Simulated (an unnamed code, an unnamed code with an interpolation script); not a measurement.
**Settings in Wannier-interpolated G0W0: SnS (Pnma)**

How do the Wannier model and the GW settings move the interpolated bands of SnS (Pnma)?

Program: the unnamed code. Level of theory: maximally localised Wannier functions, PBE, plane waves, PAW; PAW set soft_1. Results are calculated unless marked as measured.

## 1. Set-up

The structure is orthorhombic, space group Pnma (No. 62). Conventional cell: a = 11.200 Å, b = 3.987 Å, c = 4.334 Å, α = 90.00°, β = 90.00°, γ = 90.00°. Sn has 3 S at 2.63 to 2.67 Å nearest. Nearest to S lie 3 Sn at 2.63 to 2.67 Å. Farther neighbours and most contacts between anions are not listed.

The cell and positions come from the Crystallography Open Database and are kept as given unless a step says otherwise.

## 2. Wannier model on 4×8×8

Localised functions give a small Hamiltonian that interpolates between mesh points at no cost.

Input file input.yaml:

```yaml
crystal:
  lattice:
    - [11.2, 0.0, 0.0]
    - [0.0, 3.987, 0.0]
    - [0.0, 0.0, 4.334]
  atoms:
    - { symbol: Sn, position: [0.1194, 0.25, 0.1198] }
    - { symbol: Sn, position: [0.3806, 0.75, 0.6198] }
    - { symbol: Sn, position: [0.6194, 0.25, 0.3802] }
    - { symbol: Sn, position: [0.8806, 0.75, 0.8802] }
    - { symbol: S, position: [0.8508, 0.25, 0.4793] }
    - { symbol: S, position: [0.6492, 0.75, 0.9793] }
    - { symbol: S, position: [0.3508, 0.25, 0.0207] }
    - { symbol: S, position: [0.1492, 0.75, 0.5207] }
kpoints:
  mp_grid: { grid: [2, 4, 4] }
hamiltonian:
  xc: pbe
  pseudopotentials: { kind: paw, paw: { folder: soft_1 } }
scf:
  occupations: { method: fixed }
  n_extra_bands: 102
output:
  wannier:
    kmesh: [4, 8, 8]
    projections:
      - { species: S, l: p, shell: 3 }
      - { species: Sn, l: s, shell: 5 }
      - { species: Sn, l: p, shell: 5 }
    minimise: true
    write_hr: true
    seedname: w
    conv_tol: 1.0e-06
    max_iter: 20000
    stability_check: false
    disentanglement:
      window: [0.01, 15.88]
      frozen_window: [0.01, 11.84]
      conv_tol: 1.0e-08
```

On the command line:

```
$ dft run input.yaml --threads 3 --pin off --max-ram 92160MiB --backend cuda --events-out ev --progress --plain --runs-dir out --devices 1 --max-vram 13GiB
```

Numbers of over 12 decimals in the logs are rounded to 6 here.

Log:

```text
scf.n_extra_bands = 102 over 40 filled bands (N_el = 80.0): the run solves 142 bands
GPUs: using 1 of 1 available (devices: 1).
Engine: dft, x86_64-unknown-linux-gnu
Pseudopotentials: kind: paw
Pseudopotential: Sn, paw, valence charge 14, recommended cutoff 420 eV (normal), soft_1/Sn.paw
Pseudopotential: S, paw, valence charge 6, recommended cutoff 420 eV (normal), soft_1/S.paw
Functional definition: PBE
  parameter kappa = 0.804
  parameter beta = 0.066725
  exchange = pbe_x(kappa = kappa, mu = beta*pi^2/3)
  correlation = pbe_c(beta = beta)
device memory: the entry about to start is reckoned to put 4.8 GiB on a device that reports 50.5 GiB free (of which the cap on the GPU budget leaves the run 13.0 GiB)
GPU FFT provider: cuFFT
GPU libraries: cuBLAS 13.8.2, cuFFT 12.4.0, cuSOLVER 12.3.4
Crystal: 8 atoms, lattice volume = 193.532 Å³
Basis set: ecut = 420 eV, 3783 PW (Γ)
Bands: 142, of which v1, the nominal top of the filled ones, is band 40 counted from 1 (39 counted from 0)
Symmetry: 8 space group operations
Space group: Pnma (ITA 62), of the structure as read, at distance tolerance 5.8e-5 Å
k-points: 18 of 32
Non-local potential: Sn, projectors of the file, l = 0: 2, l = 1: 2, l = 2: 2, l = 3: 1
Non-local potential: S, projectors of the file, l = 0: 2, l = 1: 2, l = 2: 1
PAW form: soft (Blöchl's): semilocal exchange-correlation on the pseudo side does not see the compensation charge
PAW one-centre angular grid: Sn, 590 points (default); XC on 64 Gauss nodes
PAW one-centre angular grid: S, 110 points (default); XC on 64 Gauss nodes
Initial density: superposition of atomic densities (chi_scale 0.1, normalization cell, long waves kept (reshape's long-wave potential 0.02 eV rms))
Initial wavefunctions: pseudopotential atomic-orbital guess
GPU buffer pool allocated for 60750 grid points (all kernels)
GPU transforms: local potential and band sums: pruned to the plane-wave sphere, on 75×27×30
Functional: x = pbe(κ = 0.804, μ = 0.219515), c = pbe(β = 0.066725)
SCF iter   1: F=—  HF=-27709.271072 eV  |F-HF|=—  |Δ(HF+E_count)|=         —  Δρ=2.39e-2  dr2=1.30e0  ethr=3.10e-3  ⟨swp⟩=4.2  Hψ=8840  notcnv=0  defer=1786
preconditioner: auto → Resta (q_TF=auto, 2.355 Å⁻¹)  ε∞=1.6  [insulator: Δε(μ)=1.120 eV  Ē_g=31.299 eV  n_scr=48 (ndim 8)  ℏωp=23.9 eV  f_vac=0.000  ε∞_Penn≈1.6]
SCF iter   2: F=—  HF=-27709.000579 eV  |F-HF|=—  |Δ(HF+E_count)|=   2.70e-1  Δρ=1.10e-2  dr2=1.77e-1  ethr=1.63e-3  ⟨swp⟩=1.9  Hψ=2992  notcnv=0  defer=1793
SCF iter   3: F=—  HF=-27709.003724 eV  |F-HF|=—  |Δ(HF+E_count)|=   3.15e-3  Δρ=3.73e-3  dr2=2.41e-2  ethr=2.22e-4  ⟨swp⟩=2.8  Hψ=1343  notcnv=0  defer=1794
SCF iter   4: F=—  HF=-27709.006712 eV  |F-HF|=—  |Δ(HF+E_count)|=   2.99e-3  Δρ=6.78e-4  dr2=8.76e-4  ethr=3.01e-5  ⟨swp⟩=2.0  Hψ=1140  notcnv=0  defer=1794
[...]
--- Band table (eV; the first three rows and the last of 18) ---
  k-point 0: bands = [... 36 lower, 6.4035, 7.1204, 7.5159, 7.7785, 9.2566, 11.2453, 11.2921, 11.3615, ... 98 higher]
  k-point 1: bands = [... 36 lower, 6.9638, 7.1600, 7.7447, 8.0356, 9.7190, 9.8171, 10.8035, 10.9232, ... 98 higher]
  k-point 2: bands = [... 36 lower, 7.3404, 7.3404, 8.2279, 8.2279, 9.8235, 9.8235, 10.3044, 10.3044, ... 98 higher]
  k-point 17: bands = [... 36 lower, 6.6548, 6.6548, 6.6548, 6.6548, 10.9607, 10.9607, 10.9607, 10.9607, ... 98 higher]
Wannier search: line search 1 of at most 20000: gauge-dependent spread (as the search counts it) 18.3764506 Å², largest recent change 8.6e-1 Å² against conv_tol 1.0e-6 Å², 0 stops escaped
Wannier search: line search 100 of at most 20000: gauge-dependent spread (as the search counts it) 10.6298625 Å², largest recent change 3.4e-3 Å² against conv_tol 1.0e-6 Å², 0 stops escaped
Wannier search: line search 200 of at most 20000: gauge-dependent spread (as the search counts it) 10.5947825 Å², largest recent change 1.7e-5 Å² against conv_tol 1.0e-6 Å², 0 stops escaped
Wannier search: line search 300 of at most 20000: gauge-dependent spread (as the search counts it) 10.5941169 Å², largest recent change 3.1e-6 Å² against conv_tol 1.0e-6 Å², 0 stops escaped
Wannier search: line search 400 of at most 20000: gauge-dependent spread (as the search counts it) 10.5938930 Å², largest recent change 2.0e-6 Å² against conv_tol 1.0e-6 Å², 0 stops escaped
Wannier search: line search 500 of at most 20000: gauge-dependent spread (as the search counts it) 10.5937161 Å², largest recent change 1.7e-6 Å² against conv_tol 1.0e-6 Å², 0 stops escaped
Wannier search: line search 600 of at most 20000: gauge-dependent spread (as the search counts it) 10.5935611 Å², largest recent change 1.5e-6 Å² against conv_tol 1.0e-6 Å², 0 stops escaped
Wannier search: line search 700 of at most 20000: gauge-dependent spread (as the search counts it) 10.5934229 Å², largest recent change 1.4e-6 Å² against conv_tol 1.0e-6 Å², 0 stops escaped
Wannier search: line search 800 of at most 20000: gauge-dependent spread (as the search counts it) 10.5922925 Å², largest recent change 6.9e-5 Å² against conv_tol 1.0e-6 Å², 0 stops escaped
Wannier search: line search 900 of at most 20000: gauge-dependent spread (as the search counts it) 9.9663967 Å², largest recent change 2.8e-2 Å² against conv_tol 1.0e-6 Å², 0 stops escaped
Wannier search: line search 1000 of at most 20000: gauge-dependent spread (as the search counts it) 8.3321378 Å², largest recent change 1.8e-3 Å² against conv_tol 1.0e-6 Å², 0 stops escaped
Wannier search: line search 1100 of at most 20000: gauge-dependent spread (as the search counts it) 8.2964747 Å², largest recent change 3.1e-5 Å² against conv_tol 1.0e-6 Å², 0 stops escaped
Wannier search: line search 1200 of at most 20000: gauge-dependent spread (as the search counts it) 8.2957610 Å², largest recent change 1.3e-6 Å² against conv_tol 1.0e-6 Å², 0 stops escaped
WARN: <dir> 2742 periodic images of 2624 elements of H(R) lie 4.88e-4 to 1.95e-3 Å beyond their element's nearest image, near the 9.77e-4 Å window within which an element is shared among its images; whether they share it moves the interpolated H(k) by 6.3e-3 eV (Frobenius norm, root mean square over the Brillouin zone); at the model's own mesh points H(k) does not change
[key lines of the parts left out:]
SCF converged after 8 iterations
Free energy (F): -27709.007196 eV
Fermi energy:    8.266139 eV
```

Run time: 38 s. Hardware: 1 × NVIDIA H100 80GB HBM3 (shared by 6 runs) with 3 threads of AMD EPYC 7R13 (Zen 3), shared host; peak memory 1.5 GiB.

Reading the cycles: dr2 is the Hartree energy of the density residual (eV), the measure of convergence; HF is the Harris–Foulkes estimate of the energy, which meets the free energy F at convergence.

This step gave:

```
gauge-invariant spread     : 65.27 Å²
diagonal spread            : 0.3148 Å²
off-diagonal spread        : 7.981 Å²
total spread               : 73.56 Å²
least projectability       : 0.3275
localisation steps         : 1219
disentanglement steps      : 114
r.m.s. interpolation error : 0.001367 eV
r.m.s. error near the gap  : 0.001967 eV
```

Near the gap the model misses directly solved bands by 2.0 meV r.m.s. and by 23 meV at most in the window tested. This tests the starting bands, not the corrections carried with them.

## 3. Wannier model on 2×4×4

input.yaml, as its differences from that of step 2:

```diff
@@ -24,3 +24,3 @@
   wannier:
-    kmesh: [4, 8, 8]
+    kmesh: [2, 4, 4]
     projections:
```

Log:

```text
[...]
GPUs: using 1 of 1 available (devices: 1).
[...]
GPU FFT provider: cuFFT
GPU libraries: cuBLAS 13.8.2, cuFFT 12.4.0, cuSOLVER 12.3.4
Crystal: 8 atoms, lattice volume = 193.532 Å³
Basis set: ecut = 420 eV, 3783 PW (Γ)
Bands: 142, of which v1, the nominal top of the filled ones, is band 40 counted from 1 (39 counted from 0)
Symmetry: 8 space group operations
[...]
k-points: 18 of 32
[...]
GPU buffer pool allocated for 60750 grid points (all kernels)
[...]
SCF iter   1: F=—  HF=-27709.271072 eV  |F-HF|=—  |Δ(HF+E_count)|=         —  Δρ=2.39e-2  dr2=1.30e0  ethr=3.10e-3  ⟨swp⟩=4.2  Hψ=8840  notcnv=0  defer=1786
[...]
SCF iter   8: F=-27709.007196 eV  HF=-27709.007196 eV  |F-HF|=6.02e-8  |Δ(HF+E_count)|=   5.71e-8  Δρ=3.91e-6  dr2=7.85e-8  ethr=1.25e-10  ⟨swp⟩=15.9  Hψ=23191  notcnv=0
SCF 1 converged in 8 iterations: F = -27709.007196 eV  dr2 = 7.85e-8
[...]
NSCF: frozen V_eff on 18 k-points
[...]
SCF converged after 8 iterations
Free energy (F): -27709.007196 eV
[...]
Internal energy: -27709.007196 eV  (E = F + TS)
E sigma→0 (E₀):  -27709.007196 eV
Fermi energy:    8.266139 eV
[...]
--- Band table (eV; the first three rows and the last of 18) ---
  k-point 0: bands = [... 36 lower, 6.4035, 7.1204, 7.5159, 7.7785, 9.2566, 11.2453, 11.2921, 11.3615, ... 98 higher]
  k-point 1: bands = [... 36 lower, 6.9638, 7.1600, 7.7447, 8.0356, 9.7190, 9.8171, 10.8035, 10.9232, ... 98 higher]
  k-point 2: bands = [... 36 lower, 7.3404, 7.3404, 8.2279, 8.2279, 9.8235, 9.8235, 10.3044, 10.3044, ... 98 higher]
  k-point 17: bands = [... 36 lower, 6.6548, 6.6548, 6.6548, 6.6548, 10.9607, 10.9607, 10.9607, 10.9607, ... 98 higher]
[...]
```

The job ended after 11 s (1 × NVIDIA H100 80GB HBM3 (shared by 6 runs) with 3 threads; peak memory 1 GiB; 15 s of CPU time).

This step gave:

```yaml
gauge_invariant_spread: 56.06 Å²
diagonal_spread: 0.2757 Å²
off_diagonal_spread: 8.407 Å²
total_spread: 64.75 Å²
least_projectability: 0.3336
localisation_steps: 356
disentanglement_steps: 39
r_m_s_interpolation_error: 0.01586 eV
r_m_s_error_near_the_gap: 0.02205 eV
```

Near the gap the model misses directly solved bands by 22.0 meV r.m.s. and by 188 meV at most in the window tested. This tests the starting bands, not the corrections carried with them.

Frozen up to 3.50 eV; above it the model need not follow the bands. The electronic bands at the labelled points (eV, zero at the valence-band top; v1 is the highest filled band, c1 the lowest empty one):

```tsv
point	v4	v3	v2	v1	c1	c2	c3	c4
Γ	-1.93	-1.22	-0.82	-0.56	0.92	2.91	2.96	3.03
halfway	-1.99	-1.75	-0.75	-0.58	1.61	2.71	2.81	3.13
X	-2.15	-2.15	-0.65	-0.65	2.64	2.64	2.69	2.69
halfway	-1.68	-1.68	-0.55	-0.55	1.78	1.78	2.73	2.73
S	-1.11	-1.11	-1.11	-1.11	1.63	1.63	1.63	1.63
halfway	-1.11	-1.11	-1.01	-1.01	1.37	1.37	1.72	1.72
Y	-1.04	-1.04	-0.95	-0.95	1.25	1.25	1.65	1.65
halfway	-1.76	-0.86	-0.80	-0.27	1.15	1.41	2.52	2.63
Γ	-1.93	-1.22	-0.82	-0.56	0.92	2.91	2.96	3.03
halfway	-1.37	-1.18	-0.59	-0.30	1.38	1.48	2.47	2.59
Z	-1.00	-1.00	-0.11	-0.11	1.49	1.49	1.97	1.97
halfway	-0.87	-0.87	-0.08	-0.08	1.44	1.44	1.97	1.97
U	-0.79	-0.79	-0.07	-0.07	1.44	1.44	1.92	1.92
halfway	-1.73	-1.73	-1.29	-1.29	2.48	2.48	3.16	3.16
R	-1.68	-1.68	-1.68	-1.68	2.63	2.63	2.63	2.63
halfway	-2.14	-2.14	-1.50	-1.50	2.72	2.72	2.81	2.81
T	-2.43	-2.43	-1.49	-1.49	2.79	2.79	2.97	2.97
halfway	-1.59	-1.59	-0.95	-0.95	1.62	1.62	3.14	3.14
Z	-1.00	-1.00	-0.11	-0.11	1.49	1.49	1.97	1.97
jump to X	-2.15	-2.15	-0.65	-0.65	2.64	2.64	2.69	2.69
halfway	-1.19	-1.19	-0.77	-0.77	2.02	2.02	2.83	2.83
U	-0.79	-0.79	-0.07	-0.07	1.44	1.44	1.92	1.92
jump to Y	-1.04	-1.04	-0.95	-0.95	1.25	1.25	1.65	1.65
halfway	-2.23	-2.23	-0.95	-0.95	1.41	1.41	2.92	2.92
T	-2.43	-2.43	-1.49	-1.49	2.79	2.79	2.97	2.97
jump to S	-1.11	-1.11	-1.11	-1.11	1.63	1.63	1.63	1.63
```

The same for Kohn-Sham, solved directly:

```tsv
point	v4	v3	v2	v1	c1	c2	c3	c4
Γ	-1.93	-1.22	-0.82	-0.56	0.92	2.91	2.96	3.03
X	-2.15	-2.15	-0.65	-0.65	2.64	2.64	2.69	2.69
S	-1.11	-1.11	-1.11	-1.11	1.63	1.63	1.63	1.63
Y	-1.04	-1.04	-0.95	-0.95	1.25	1.25	1.65	1.65
Γ	-1.93	-1.22	-0.82	-0.56	0.92	2.91	2.96	3.03
Z	-1.00	-1.00	-0.11	-0.11	1.49	1.49	1.97	1.97
U	-0.79	-0.79	-0.07	-0.07	1.44	1.44	1.92	1.92
R	-1.68	-1.68	-1.68	-1.68	2.63	2.63	2.63	2.63
T	-2.43	-2.43	-1.49	-1.49	2.79	2.79	2.97	2.97
Z	-1.00	-1.00	-0.11	-0.11	1.49	1.49	1.97	1.97
X	-2.15	-2.15	-0.65	-0.65	2.64	2.64	2.69	2.69
U	-0.79	-0.79	-0.07	-0.07	1.44	1.44	1.92	1.92
Y	-1.04	-1.04	-0.95	-0.95	1.25	1.25	1.65	1.65
T	-2.43	-2.43	-1.49	-1.49	2.79	2.79	2.97	2.97
```

## 4. A faulty Wannier input

input.yaml, as its differences from that of step 3:

```diff
@@ -36,4 +36,4 @@
     disentanglement:
-      window: [0.01, 15.88]
-      frozen_window: [0.01, 11.84]
+      window: [0.01, 9.14]
+      frozen_window: [0.01, 8.94]
       conv_tol: 1.0e-08
```

Log:

```text
scf.n_extra_bands = 102 over 40 filled bands (N_el = 80.0): the run solves 142 bands
GPUs: using 1 of 1 available (devices: 1).
Engine: dft, x86_64-unknown-linux-gnu
Pseudopotentials: kind: paw
Pseudopotential: Sn, paw, valence charge 14, recommended cutoff 420 eV (normal), soft_1/Sn.paw
Pseudopotential: S, paw, valence charge 6, recommended cutoff 420 eV (normal), soft_1/S.paw
Functional definition: PBE
  parameter kappa = 0.804
  parameter beta = 0.066725
  exchange = pbe_x(kappa = kappa, mu = beta*pi^2/3)
  correlation = pbe_c(beta = beta)
device memory: the entry about to start is reckoned to put 4.8 GiB on a device that reports 44.8 GiB free (of which the cap on the GPU budget leaves the run 13.0 GiB)
GPU FFT provider: cuFFT
GPU libraries: cuBLAS 13.8.2, cuFFT 12.4.0, cuSOLVER 12.3.4
Crystal: 8 atoms, lattice volume = 193.532 Å³
Basis set: ecut = 420 eV, 3783 PW (Γ)
Bands: 142, of which v1, the nominal top of the filled ones, is band 40 counted from 1 (39 counted from 0)
Symmetry: 8 space group operations
Space group: Pnma (ITA 62), of the structure as read, at distance tolerance 5.8e-5 Å
k-points: 18 of 32
Non-local potential: Sn, projectors of the file, l = 0: 2, l = 1: 2, l = 2: 2, l = 3: 1
Non-local potential: S, projectors of the file, l = 0: 2, l = 1: 2, l = 2: 1
PAW form: soft (Blöchl's): semilocal exchange-correlation on the pseudo side does not see the compensation charge
PAW one-centre angular grid: Sn, 590 points (default); XC on 64 Gauss nodes
PAW one-centre angular grid: S, 110 points (default); XC on 64 Gauss nodes
[...]
NSCF: frozen V_eff on 18 k-points
[...]
device memory: the entry about to start is reckoned to put 4.3 GiB on a device that reports 43.3 GiB free (of which the cap on the GPU budget leaves the run 13.0 GiB)
NSCF: frozen V_eff on 20 k-points
the Wannier pass solved 20 of the 32 points of its mesh, and has the states at the others by symmetry: states obtained by the crystal's operations at points that were solved too leave a residual of 3.53e-13 eV (read by the count's bands and the next), within 1.67e-5 eV
SCF converged after 8 iterations
Free energy (F): -27709.007196 eV
Harris-Foulkes:  -27709.007196 eV  (|F-HF|=6.02e-8)
Internal energy: -27709.007196 eV  (E = F + TS)
E sigma→0 (E₀):  -27709.007196 eV
Fermi energy:    8.266139 eV
--- Per-component energies (eV) ---
  E_band       = -401.646363
  E_kinetic    = 1087.689035
  E_local      = -4956.194258  (includes V_loc(G=0)·N_el)
  E_nonlocal   = 719.010452
  E_hartree    = 2361.811413
  E_xc         = -858.588688
  E_vxc        = -650.379936  (∫ρ·V_xc dr)
  E_paw        = -19907.265671  (= ΣΔE_a)
  E_vpaw       = -1325.397992  (= ΣTr[D̂ρ^β])
  E_aug_tail   = 0.001173  (compensation charges beyond the density's cutoff)
  E_ewald      = -6155.470652
  E_smearing   = -0.000000  (= −TS)
  E_closure    = -0.000000  (closes the sum)
  Σ components = -27709.007196   (vs F -27709.007196, Δ=0.00e0)
--- Band table (eV; the first three rows and the last of 18) ---
  k-point 0: bands = [... 36 lower, 6.4035, 7.1204, 7.5159, 7.7785, 9.2566, 11.2453, 11.2921, 11.3615, ... 98 higher]
  k-point 1: bands = [... 36 lower, 6.9638, 7.1600, 7.7447, 8.0356, 9.7190, 9.8171, 10.8035, 10.9232, ... 98 higher]
  k-point 2: bands = [... 36 lower, 7.3404, 7.3404, 8.2279, 8.2279, 9.8235, 9.8235, 10.3044, 10.3044, ... 98 higher]
  k-point 17: bands = [... 36 lower, 6.6548, 6.6548, 6.6548, 6.6548, 10.9607, 10.9607, 10.9607, 10.9607, ... 98 higher]
```

Run time: 7.9 s. Hardware: 1 × NVIDIA H100 80GB HBM3 (shared by 6 runs) with 3 threads; peak memory 1 GiB.

The self-consistent loop converged; the step after it was not made. The program's words: output.wannier: at mesh point 0 (counted from 0) output.wannier.disentanglement.window holds 16 states for 28 functions, beside 0 of inner shells that are left out. Raise the window's top, and output.wannier.disentanglement.top_band where it is typed. No Wannier file is written

The fault put into this input: an outer window with too few states.

(Continued in part 2 of 2.)

[Paths, hosts, dates, memory and timing lines, banners, echoed tables and standing remarks are left out of the program output.]

[Logs are printed without paths, hosts, clocks, repeated set-up lines and the standing remarks that a program may print on its own settings, such as how far it seeks lower states.]

[Runs of the session that timed out or met a known fault of the program may be left out.]

[Hosts, paths, dates, database ids (printed as entryN), source tags and the programs' standing remarks are cut or masked in the printed files.]
